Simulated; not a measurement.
# Anharmonic phonons and stability of CuAu (P4/mmm)

Aim: the vibrations and stability of CuAu with thermal and zero-point motion included.

Program: an electronic-structure code. Level of theory: DFT PBEsol, scalar-relativistic, plane waves, PAW; PAW set soft_1. Results are calculated unless marked as measured.

Most raw output is cut from this account.

The database entry behind the starting cell is an old determination (1936), so it need not match the best structure at ambient conditions.

## (1) Starting point

The structure is tetragonal, space group P4/mmm (No. 123). Conventional cell: a = 2.811 Å, b = 2.811 Å, c = 3.685 Å, α = 90.00°, β = 90.00°, γ = 90.00°. Nearest to Cu lie 8 Au at 2.71 Å and 4 Cu at 2.81 Å. Nearest to Au lie 8 Cu at 2.71 Å and 4 Au at 2.81 Å. Farther neighbours are not listed.

## (2) Probe on a coarse mesh

Before spending time, one coarse run tells the gap and the pressure of the starting cell.

Contents of input.yaml:

```yaml
crystal:
  lattice:
    - [2.8107494552, 0.0, 0.0]
    - [0.0, 2.8107494552, 0.0]
    - [0.0, 0.0, 3.685]
  atoms:
    - { symbol: Cu, position: [0.5, 0.5, 0.5] }
    - { symbol: Au, position: [0.0, 0.0, 0.0] }
kpoints:
  mp_grid: { grid: [6, 6, 6] }
hamiltonian:
  xc: pbesol
  pseudopotentials: { kind: paw, paw: { folder: soft_1 }, xc_functional: pbe }
scf:
  occupations: { method: gaussian, width: 0.1 }
  lower_state_search: "off"
output:
  forces: true
  stress: true
  eigenvalues: true
```

Started as:

```
$ dft run input.yaml --threads 8 --pin off --max-ram 16384MiB --backend cpu --events-out ev --progress --plain --runs-dir out
```

Run time: 0.49 s. Hardware: 8 threads of Arm Neoverse V2, shared host; peak memory 0.34 GiB.

Numbers from this step:

```
pressure          : -3.240 GPa
volume per atom   : 14.56 Å³/atom
gap on the k-mesh : 0 eV
```

The start is under -3.2 GPa at this level and looks like a metal on this mesh.

## (3) Relaxation

The vibrations must be taken about the equilibrium of this functional, not about the starting cell, so the structure is relaxed.

input.yaml, as its differences from that of step 2:

```diff
@@ -9,3 +9,3 @@
 kpoints:
-  mp_grid: { grid: [6, 6, 6] }
+  mp_grid: { grid: [14, 14, 12] }
 hamiltonian:
@@ -20 +20,10 @@
   eigenvalues: true
+  write_density: true
+  write_potential: true
+  elf: true
+  volumetric_format: npy
+relax:
+  adjacent_minimum: "off"
+  f_tol: 0.005
+  max_steps: 80
+  cell: { stress_tol: 0.05 }
```

Run time: 9.5 s. Hardware: 8 threads; peak memory 0.5 GiB.

The steps of the relaxation:

```tsv
step	energy less that of the first step (eV)	largest force component (eV/Å)	pressure (GPa)	volume (Å³)
1	0.0000	0.0000	-3.76	29.11
2	-0.0083	0.0000	1.58	28.18
3	-0.0100	0.0000	0.06	28.42
4	-0.0109	0.0000	-0.22	28.47
5	-0.0119	0.0000	-0.12	28.44
6	-0.0120	0.0000	0.00	28.42
7	-0.0120	0.0000	-0.01	28.42
8*	-0.0116	0.0000	-0.01	28.42
```

Relaxation steps marked * repeat the geometry before them on a plane-wave basis chosen anew for their cell, so energy and pressure can jump there.

The run keeps the 16 symmetry operations that it works with, so distortions that break them were not tested.

```tsv
conventional cell, symmetrised	before	after	change
a (Å)	2.811	2.835	+0.8 %
b (Å)	2.811	2.835	+0.8 %
c (Å)	3.685	3.537	-4.0 %
volume (Å³/atom)	14.56	14.21	-2.4 %
```

The relaxed structure:

```
Cu Au
1.0
     2.83461    0.00000    0.00000
     0.00000    2.83461    0.00000
     0.00000    0.00000    3.53703
Cu Au
1 1
Direct
  0.50000 0.50000 0.50000
  0.00000 0.00000 0.00000
```

Numbers from this step:

* pressure: -0.005768 GPa
* volume per atom: 14.21 Å³/atom

ELF in the ac plane at fractional y = 0.000, with atoms of Au within 0.2 Å of it. It is the smooth field of the valence electrons, not physical close to the nuclei.

Ten even steps from '_' (0.16) to '@' (0.86):
```
%%##**====::........::====**##
****++==--::........::--==++**
++++==--::............::--==++
====--::::............::::--==
--::::....................::::
..............____............
______________________________
______________________________
______________________________
______________________________
______________________________
..............____............
--::::....................::::
====--::::............::::--==
++++==--::............::--==++
****++==--::........::--==++**
%%##**====::........::====**##
@@%%**++==::........::==++**%%
```
Columns run along a (2.8 Å), rows up along c (3.5 Å). Atoms in or near the plane, at fractional coordinates: Au at (0.00, 0.00).

Electrostatic potential energy in the ac plane at fractional y = 0.000, with atoms of Au within 0.2 Å of it. With pseudopotentials it is smooth inside the atoms' cores, unlike the true potential.

Ten even steps from '_' (-31 eV) to '@' (22 eV):
```
______..--**%%@@@@%%**--..____
______..==##@@@@@@@@##==..____
....::--**%%@@@@@@@@%%**--::..
----==**%%@@@@@@@@@@@@%%**==--
**####%%@@@@@@@@@@@@@@@@%%####
@@@@@@@@@@@@@@@@@@@@@@@@@@@@@@
@@@@@@@@@@@@@@@@@@@@@@@@@@@@@@
@@@@@@@@@@@@@@@@@@@@@@@@@@@@@@
@@@@@@@@@@@@@@@@@@@@@@@@@@@@@@
@@@@@@@@@@@@@@@@@@@@@@@@@@@@@@
@@@@@@@@@@@@@@@@@@@@@@@@@@@@@@
@@@@@@@@@@@@@@@@@@@@@@@@@@@@@@
**####%%@@@@@@@@@@@@@@@@%%####
----==**%%@@@@@@@@@@@@%%**==--
....::--**%%@@@@@@@@%%**--::..
______..==##@@@@@@@@##==..____
______..--**%%@@@@%%**--..____
________::**%%@@@@%%**::______
```
Columns run along a (2.8 Å; values clipped at the 3rd and 97th percentile), rows up along c (3.5 Å). Atoms in or near the plane, at fractional coordinates: Au at (0.00, 0.00).

Valence density in the ac plane at fractional y = 0.000, with atoms of Au within 0.2 Å of it. It is the smooth field of the valence electrons, not physical close to the nuclei.

Values in e/Å³, 17 rows by 15 columns, each cell a mean:
```
14 12  9  5  3  1  0  0  0  0  1  3  5  9 12
 9  8  6  4  2  1  0  0  0  0  1  2  4  6  8
 5  5  3  2  1  0  0  0  0  0  0  1  2  3  5
 2  2  1  1  1  0  0  0  0  0  0  1  1  1  2
 1  1  1  0  0  0  0  0  0  0  0  0  0  1  1
 0  0  0  0  0  0  0  0  0  0  0  0  0  0  0
 0  0  0  0  0  0  0  0  0  0  0  0  0  0  0
 0  0  0  0  0  0  0  0  0  0  0  0  0  0  0
 0  0  0  0  0  0  0  0  0  0  0  0  0  0  0
 0  0  0  0  0  0  0  0  0  0  0  0  0  0  0
 0  0  0  0  0  0  0  0  0  0  0  0  0  0  0
 1  1  1  0  0  0  0  0  0  0  0  0  0  1  1
 2  2  1  1  1  0  0  0  0  0  0  1  1  1  2
 5  5  3  2  1  0  0  0  0  0  0  1  2  3  5
 9  8  6  4  2  1  0  0  0  0  1  2  4  6  8
13 12  9  5  2  1  0  0  0  0  1  2  5  9 12
16 14 10  6  3  1  1  0  0  1  1  3  6 10 14
```
Columns run along a (2.8 Å), rows up along c (3.5 Å). Atoms in or near the plane, at fractional coordinates: Au at (0.00, 0.00).

The relaxation ends with a pressure of -0.01 GPa.

## (4) Relaxing to small residual forces and stress

The thresholds are tightened for a last relaxation ahead of the phonons, and where mesh or smearing change with them the cell follows.

Contents of input.yaml:

```yaml
crystal:
  lattice:
    - [2.8346094274, 0.0, 0.0]
    - [0.0, 2.8346094274, 0.0]
    - [0.0, 0.0, 3.5370253084]
  atoms:
    - { symbol: Cu, position: [0.5, 0.5, 0.5] }
    - { symbol: Au, position: [0.0, 0.0, 0.0] }
kpoints:
  mp_grid: { grid: [15, 15, 12] }
hamiltonian:
  xc: pbesol
  pseudopotentials: { kind: paw, paw: { folder: soft_1 }, xc_functional: pbe }
scf:
  occupations: { method: methfessel_paxton, width: 0.2 }
  lower_state_search: "off"
output:
  forces: true
  stress: true
  eigenvalues: true
relax:
  adjacent_minimum: "off"
  f_tol: 0.001
  max_steps: 60
  cell: { stress_tol: 0.01 }
```

Elapsed: 13 s, on 8 threads; peak memory 0.5 GiB; 89 s of CPU time.

The steps of the relaxation:

```tsv
step	energy less that of the first step (eV)	largest force component (eV/Å)	pressure (GPa)	volume (Å³)
1	0.0000	0.0000	-0.12	28.42
2	-0.0005	0.0000	0.09	28.39
3	-0.0010	0.0000	0.03	28.39
4	-0.0019	0.0000	-0.12	28.45
5	-0.0032	0.0000	-0.05	28.41
6	-0.0036	0.0000	0.44	28.34
7	-0.0028	0.0000	-1.00	28.58
8	-0.0036	0.0000	0.00	28.41
9*	-0.0036	0.0000	0.00	28.41
10	-0.0036	0.0000	0.00	28.41
11*	-0.0036	0.0000	0.00	28.41
```

Relaxation steps marked * repeat the geometry before them on a plane-wave basis chosen anew for their cell, so energy and pressure can jump there. Relaxation step 7 was tried and not accepted.

Forces are held to the 16 operations that the run works with; a distortion that breaks them can't arise in this run.

```tsv
conventional cell, symmetrised	before	after	change
a (Å)	2.835	2.791	-1.5 %
b (Å)	2.835	2.791	-1.5 %
c (Å)	3.537	3.646	+3.1 %
volume (Å³/atom)	14.21	14.20	-0.0 %
```

Final coordinates:

```xyz
2
Lattice="2.7911 0.0000 0.0000 0.0000 2.7911 0.0000 0.0000 0.0000 3.6464" Properties=species:S:1:pos:R:3 pbc="T T T"
Cu    1.3956    1.3956    1.8232
Au    0.0000    0.0000    0.0000
```

Numbers from this step:

- pressure: -2.57e-5 GPa
- volume per atom: 14.20 Å³/atom

The residual pressure is -2.6e-5 GPa, small enough for phonons.

## (5) Results

```json
{"phonons at temperature": "not obtained"}
```

What this shows: The sampling at temperature was not started, because a trial frame showed that it would not fit the time allowed; the session ends with the prepared cell.

[Logs are printed without paths, hosts, clocks, repeated set-up lines and the standing remarks that a program may print on its own settings, such as how far it seeks lower states.]

[Hosts, paths, dates, database ids (printed as entryN), source tags and the programs' standing remarks are cut or masked in the printed files.]

[A step with changed settings may run another functional than the one named; its input shows which.]

[Pressures of single members of a volume series are the stress at the run's cutoff; with an incomplete basis they can lie off −dE/dV of the same runs, and they are not shown converged.]
